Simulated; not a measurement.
# λ, α²F and ρ(T) of TiTe2 (P-3m1), part 4 of 5

How good a conductor is TiTe2 (P-3m1) when only phonons scatter, and how much computing does the answer need?

DFT PBE, scalar-relativistic, plane waves, PAW; PAW set soft_1.

So far, coupling constant λ: step 6 (coupling and resistivity: q 2×2×1, k 6×6×3, scattering 8×8×8) 0.603. Also log mean phonon energy ħω_log (meV): step 6 12.9. The relaxed cell has a = 3.780, c = 6.773 Å (conventional setting).

**7. Electron–phonon run: q 3×3×1, k 6×6×3, scattering 12×12×8 (continued)**

The modes has structure finer than the step of the table below, so its rows give means over 10 cm⁻¹, whole bins alone (the curve runs from -10 to 284 cm⁻¹). Peaks (cm⁻¹: height): Te 84.2: 0.109, 111.9: 0.125; Ti 84.2: 0.0165, 135.9: 0.0172, 148.9: 0.0203, 185.8: 0.0129, 202.4: 0.0507, 233.8: 0.0423.

Phonopy on the run's constants, 17x17x9 mesh, Gaussian sigma 2.1 cm⁻¹. Modes against wavenumber; means over each step; values in 1/cm⁻¹/cell:

```
wavenumber (cm⁻¹)       Te       Ti
                0   1.2e-4   2.2e-5
               10   7.5e-4   1.4e-4
               20  0.00308   6.1e-4
               30  0.00616  0.00128
               40   0.0101  0.00224
               50   0.0161  0.00379
               60   0.0253  0.00635
               70   0.0392  0.00847
               80   0.0901   0.0141
               90   0.0878   0.0122
              100   0.0701  0.00499
              110   0.0966  0.00468
              120   0.0687  0.00541
              130   0.0261  0.00727
              140  0.00751   0.0131
              150  0.00723   0.0178
              160  0.00400   0.0111
              170  0.00296  0.00946
              180  0.00281  0.00934
              190  0.00305   0.0102
              200  0.00993   0.0382
              210  0.00670   0.0294
              220  0.00136  0.00704
              230  0.00435   0.0251
              240  0.00576   0.0343
              250  0.00294   0.0179
              260  0.00108  0.00509
              270   9.3e-5   4.4e-4
```

No LO-TO term; unit eigenvectors of the mass-weighted matrix. Modes at Γ, with each element's share of the kinetic energy:

```
mode  frequency (cm⁻¹)  symmetry  Ti %  Te %
   1               0.0   unnamed    16    84
   2               0.0   unnamed    16    84
   3               0.0   unnamed    16    84
   4              94.2        Eg     0   100
   5              94.2        Eg     0   100
   6             134.9       A1g     0   100
   7             170.1        Eu    84    16
   8             170.1        Eu    84    16
   9             263.5       A2u    84    16
```

Displacements in mode 4 (94.2 cm⁻¹), the largest set to 1:
```
Ti1  0.00  0.00  0.00
Te2  1.00  0.51  0.00
Te3 -1.00 -0.51  0.00
```

Displacements in mode 7 (170.1 cm⁻¹), the largest set to 1:
```
Ti1  1.00  0.15  0.00
Te2 -0.19 -0.03  0.00
Te3 -0.19 -0.03  0.00
```

By its own test the run is not converged in the mesh. λ = 0.310 and 105 μΩ cm at 300 K, against 0.603 and 116 in the run with q 2×2×1, k 6×6×3, scattering 8×8×8 (-48.7 % and -9.7 %). The run's own test puts 65 % between its two finest meshes on the component of the resistivity at 300 K that moves most, more than that change. By the run's own test λ moves by 9 % between its two finest scattering meshes.

**8. Coupling and resistivity: finite displacements, step 0.005 Å**

Finite displacements in a supercell are the other road to force constants and couplings; here with the base functional.

File input.yaml:

```yaml
crystal:
  lattice:
    - [3.7801021787, 0.0, 0.0]
    - [-1.8900510893, 3.2736645157, 0.0]
    - [0.0, 0.0, 6.7728417163]
  atoms:
    - { symbol: Ti, position: [0.0, 0.0, 0.0] }
    - { symbol: Te, position: [0.6666666667, 0.3333333333, 0.2541967521] }
    - { symbol: Te, position: [0.3333333333, 0.6666666667, 0.7458032479] }
kpoints:
  mp_grid: { grid: [6, 6, 3] }
hamiltonian:
  xc: pbe
  pseudopotentials: { kind: paw, paw: { folder: soft_1 } }
scf:
  occupations: { method: methfessel_paxton, width: 0.2 }
output:
  eigenvalues: true
phonons:
  method: fd
  supercell: [2, 2, 1]
  temperatures: { t_max: 1000, t_step: 50 }
  qpath:
    path:
      - [[0.0, 0.0, 0.0], [0.5, 0.0, 0.0], [0.33333333, 0.33333333, 0.0], [0.0, 0.0, 0.0], [0.0, 0.0, 0.5], [0.5, 0.0, 0.5], [0.33333333, 0.33333333, 0.5], [0.0, 0.0, 0.5]]
      - [[0.5, 0.0, 0.5], [0.5, 0.0, 0.0]]
      - [[0.33333333, 0.33333333, 0.5], [0.33333333, 0.33333333, 0.0]]
    npoints: 10
  electrical_resistivity:
    mesh: [8, 8, 8]
    temperatures: [20.0, 50.0, 77.0, 100.0, 150.0, 200.0, 300.0, 400.0, 600.0, 800.0]
  superconductivity: { mesh: [8, 8, 8], eliashberg_equations: false }
  electron_occupations: "off"
  amplitude: 0.005
```

Command:

```bash
> dft run input.yaml --threads 4 --pin off --max-ram 12288MiB --backend cpu --events-out ev --progress --plain --runs-dir out
```

Numbers of over 12 decimals in the logs are rounded to 6 here.

The program printed:

```text
[...]
Crystal: 12 atoms, lattice volume = 335.250 Å³
Basis set: ecut = 420 eV, 6539 PW (Γ), exchange–correlation on 108×108×96 points (8 copies of the dense FFT grid, shifted against one another)
Bands: 108, of which v1, the nominal top of the filled ones, is band 88 counted from 1 (87 counted from 0)
Symmetry: 48 space group operations
k-points: 7 of 27
[...]
SCF iter   1: F=—  HF=-65847.466374 eV  |F-HF|=—  |Δ(HF+E_count)|=         —  Δρ=1.79e-7  dr2=8.48e-11  ethr=1.42e-12  ⟨swp⟩=3.6  Hψ=1958  notcnv=0
[...]
SCF iter   2: F=-65847.466374 eV  HF=-65847.466374 eV  |F-HF|=7.28e-11  |Δ(HF+E_count)|=    0.00e0  S|Δr|=    0.00e0  Δρ=1.52e-7  dr2=8.66e-11  ethr=1.00e-12  ⟨swp⟩=4.0  Hψ=2248  notcnv=0
SCF 1 converged in 2 iterations: F = -65847.466374 eV  dr2 = 8.66e-11
[...]
Symmetry: 2 space group operations
k-points: 10 of 27 (time reversal used)
[...]
SCF iter   7: F=-65847.466303 eV  HF=-65847.466303 eV  |F-HF|=1.46e-11  |Δ(HF+E_count)|=  1.02e-10  S|Δr|=    0.00e0  Δρ=7.90e-8  dr2=1.88e-11  ethr=1.00e-12  ⟨swp⟩=6.2  Hψ=4993  notcnv=0
SCF 2 converged in 7 iterations: F = -65847.466303 eV  dr2 = 1.88e-11
[...]
SCF iter   7: F=-65847.466514 eV  HF=-65847.466514 eV  |F-HF|=0.00e0  |Δ(HF+E_count)|=  2.91e-11  S|Δr|=    0.00e0  Δρ=4.65e-8  dr2=9.47e-12  ethr=1.00e-12  ⟨swp⟩=6.0  Hψ=4579  notcnv=0
SCF 3 converged in 7 iterations: F = -65847.466514 eV  dr2 = 9.47e-12
[...]
SCF iter   4: F=-65847.466094 eV  HF=-65847.466094 eV  |F-HF|=1.46e-11  |Δ(HF+E_count)|=  2.91e-11  S|Δr|=    0.00e0  Δρ=4.48e-8  dr2=9.16e-12  ethr=1.00e-12  ⟨swp⟩=5.0  Hψ=4873  notcnv=0
SCF 4 converged in 4 iterations: F = -65847.466094 eV  dr2 = 9.16e-12
Crystal: 3 atoms, lattice volume = 83.812 Å³
Basis set: ecut = 420 eV, 1619 PW (Γ), exchange–correlation on 54×54×96 points (8 copies of the dense FFT grid, shifted against one another)
Bands: 27, of which v1, the nominal top of the filled ones, is band 22 counted from 1 (21 counted from 0)
Symmetry: 12 space group operations
k-points: 17 of 108
[...]
SCF iter   1: F=—  HF=-16464.831385 eV  |F-HF|=—  |Δ(HF+E_count)|=         —  Δρ=1.35e-1  dr2=4.44e1  ethr=3.10e-3  ⟨swp⟩=5.8  Hψ=1935  notcnv=0
[...]
SCF iter  11: F=-16461.866593 eV  HF=-16461.866593 eV  |F-HF|=2.18e-11  |Δ(HF+E_count)|=  6.55e-11  S|Δr|=    0.00e0  Δρ=1.53e-7  dr2=3.29e-11  ethr=1.00e-12  ⟨swp⟩=2.1  Hψ=902  notcnv=0
SCF 5 converged in 11 iterations: F = -16461.866593 eV  dr2 = 3.29e-11
[...]
SCF converged after 2 iterations
[...]
Free energy (F): -65847.466374 eV
[...]
Internal energy: -65847.452266 eV  (E = F + TS)
E sigma→0 (E₀):  -65847.462847 eV
Entropy (-TS):   -0.014107 eV (-1.176 meV/atom)
Fermi energy:    9.541144 eV
[...]
--- Forces (eV/Å), atoms counted from 1 ---
  atom   1  Ti    -0.00000000    -0.00000000     0.00000000
  atom   2  Te    -0.00000000    -0.00000000    -0.07277942
  atom   3  Te     0.00000000     0.00000000     0.07277942
  atom   4  Ti     0.00000000     0.00000000     0.00000000
  atom   5  Te    -0.00000000    -0.00000000    -0.07277942
  atom   6  Te     0.00000000     0.00000000     0.07277942
  atom   7  Ti     0.00000000    -0.00000000     0.00000000
  atom   8  Te    -0.00000000    -0.00000000    -0.07277942
  atom   9  Te     0.00000000     0.00000000     0.07277942
  atom  10  Ti     0.00000000     0.00000000     0.00000000
  atom  11  Te    -0.00000000    -0.00000000    -0.07277942
  atom  12  Te     0.00000000     0.00000000     0.07277942
  max |Σ_I F_I| component: 4.86e-17 eV/Å
--- Band table (eV; the first three rows and the last of 7) ---
  k-point 0: bands = [... 84 lower, 8.6171, 9.5909, 9.5909, 9.5909, 9.7467, 9.9144, 9.9897, 9.9897, ... 16 higher]
  k-point 1: bands = [... 84 lower, 8.8805, 8.8805, 9.4495, 9.4495, 9.4495, 9.9849, 9.9849, 10.4573, ... 16 higher]
  k-point 2: bands = [... 84 lower, 8.3751, 8.7661, 9.3489, 9.5608, 9.6691, 9.8486, 10.2988, 10.2988, ... 16 higher]
  k-point 6: bands = [... 84 lower, 8.0967, 8.5022, 8.5022, 8.5022, 10.1637, 10.1637, 10.1637, 10.5789, ... 16 higher]
--- Phonons: 3 displaced members + reference (amplitude 0.005 Å, Σ member SCF iterations 18) ---
  symmetry images taken by strict's conditions (phonons.symmetry_images: auto; settled by the scattering of the electrons by the phonons, which is asked for)
  ASR residual: 4.614e-4 → 0.000e0 eV/Å²; symmetrization residual: 4.041e-5 eV/Å²
  largest component of a force at the reference: 7.3e-2 eV/Å
  ASR residual per site (eV/Å²): 4.61e-4 1.25e-4 1.25e-4
  Γ frequencies (cm⁻¹): 0.00 0.00 0.00 94.20 94.20 134.88 170.06 170.06 263.46
[...]
--- Electrical resistivity: potentials and phonons of a 2×2×1 supercell ---
[...]
at the Fermi level of each mesh (of a tensor a third of its trace):
[...]
8×8×8                     2.6982              2.2598    0.6033    2.0253          12.926
          4×4×4                     0.6626              1.5575    0.1596    0.2422          14.561
  resistivity on the deck's mesh, µΩ·cm:
[...]
20.00     2.1069e-1              no     1.5454e-1     1.5454e-1     3.2298e-1       5.6839e-1         2.2581e-1
     50.00      8.0222e0              no      7.1459e0      7.1459e0      9.7748e0        1.2162e1          7.6833e0
     77.00      2.1498e1              no      1.9534e1      1.9534e1      2.5425e1        2.6711e1          2.0189e1
    100.00      3.3628e1              no      3.0443e1      3.0443e1      3.9998e1        3.8862e1          3.1477e1
    150.00      5.7536e1              no      5.1617e1      5.1617e1      6.9373e1        6.3183e1          5.3720e1
    200.00      7.8914e1              no      7.0541e1      7.0541e1      9.5658e1        8.5163e1          7.3567e1
    300.00      1.1596e2              no      1.0384e2      1.0384e2      1.4019e2        1.2469e2          1.0785e2
    400.00      1.4892e2              no      1.3398e2      1.3398e2      1.7880e2        1.6027e2          1.3835e2
    600.00      2.0371e2              no      1.8501e2      1.8501e2      2.4110e2        2.2286e2          1.8863e2
    800.00      2.4663e2              no      2.2590e2      2.2590e2      2.8810e2        2.7656e2          2.2791e2
[...]
vibrations of 4 cells: unjudged by the run; compare a larger repeat
[...]
--- Superconductivity: potentials and phonons of a 2×2×1 supercell ---
[...]
mesh         λ    ħω_log (meV)  μ* declared at (meV)
          8×8×8    0.6033          12.926               14.471
          4×4×4    0.1596          14.561               16.975
  λ by the species' shares of the modes' patterns: Ti 0.1888, Te 0.4146
[...]
0.08      4.258         4.390             -             -             -             -              -
      0.10      3.489         3.587             -             -             -             -              -
      0.12      2.788         2.860             -             -             -             -              -
      0.13      2.465         2.526             -             -             -             -              -
      0.14      2.162         2.213             -             -             -             -              -
      0.16      1.616         1.652             -             -             -             -              -
      0.20      0.781         0.796             -             -             -             -              -
[...]
vibrations of 4 cells: unjudged by the run; compare a larger repeat
[...]
```

Elapsed: 53 s, on 4 threads of Arm Neoverse V1, shared host; peak memory 1.2 GiB; 3.3 min of CPU time.

Numbers from this step:

```
zero point energy                    : 0.06984 eV/cell
Debye temperature (second moment)    : 253 K
resistivity at 300 K                 : 116 μΩ cm, mean of the axes
coupling constant λ                  : 0.6033
density of states at the Fermi level : 2.698 states/eV a spin and cell
log mean phonon energy ħω_log        : 12.93 meV
transport coupling constant λ_tr     : 2.29, 2.29, 1.495 (xx, yy, zz)
Drude plasma energy                  : 2.481, 2.481, 1.735 eV (xx, yy, zz)
resistivity times mean free path     : 35.58, 35.58, 53.74 × 10⁻¹⁶ Ω m² (xx, yy, zz)
second-moment phonon energy ħω₂      : 14.47 meV
```

The Eliashberg function α²F has structure finer than the step of the table below, so its rows give means over 1 meV, whole bins alone (the curve runs from 0.129 to 32.8 meV). Peaks (meV: height): α²F 11.2: 1.63, 13.3: 1.35, 14.5: 0.491, 16.6: 0.588, 24.1: 0.339; α²F tr 11.2: 7.46, 13.3: 3.71, 16.6: 1.08, 24.1: 1.67.

Eliashberg function α²F against phonon energy; means over each step:

```csv
phonon energy (meV),α²F,α²F tr
1,7.2e-5,0
2,7.4e-4,1.8e-4
3,0.00382,0.00115
4,0.00800,0.00393
5,0.0100,0.00777
6,0.0104,0.0121
7,0.0150,0.0235
8,0.0207,0.0450
9,0.0694,0.227
10,0.245,1.06
11,0.701,3.16
12,0.482,1.58
13,0.672,2.11
14,0.249,0.611
15,0.337,0.365
16,0.232,0.478
17,0.216,0.680
18,0.0467,0.296
19,0.0252,0.143
20,0.0190,0.0721
21,0.00876,0.0229
22,0.0475,0.0888
23,0.0807,0.172
24,0.182,0.847
25,0.151,0.814
26,0.0173,0.0789
27,0.0185,0.0469
28,0.0512,0.165
29,0.132,0.577
30,0.0556,0.296
31,0.0124,0.0436
32,0.0145,0.0336
```

Resistivity, by row:

```
T (K)  ρ_xx (μΩ cm)    ρ_yy   ρ_zz  ρ by Ziman's lowest order, mean  ρ by relaxation times, mean  within 2 % of the coarser mesh
   20        0.1545  0.1545  0.323                           0.5684                       0.2258                              no
   50         7.146   7.146  9.775                            12.16                        7.683                              no
   77         19.53   19.53  25.43                            26.71                        20.19                              no
  100         30.44   30.44     40                            38.86                        31.48                              no
  150         51.62   51.62  69.37                            63.18                        53.72                              no
  200         70.54   70.54  95.66                            85.16                        73.57                              no
  300         103.8   103.8  140.2                            124.7                        107.8                              no
  400           134     134  178.8                            160.3                        138.4                              no
  600           185     185  241.1                            222.9                        188.6                              no
  800         225.9   225.9  288.1                            276.6                        227.9                              no
```

By its own test the run is not converged in the mesh. λ = 0.603 and 116 μΩ cm at 300 K, against 0.603 and 116 in the run with q 2×2×1, k 6×6×3, scattering 8×8×8 (-0.0 % and +0.0 %). By the run's own test λ moves by 74 % between its two finest scattering meshes.

[end of part 4 of 5]

[Logs are printed without paths, hosts, clocks, repeated set-up lines and the standing remarks that a program may print on its own settings, such as how far it seeks lower states.]

[Hosts, paths, dates, database ids (printed as entryN), source tags and the programs' standing remarks are cut or masked in the printed files.]
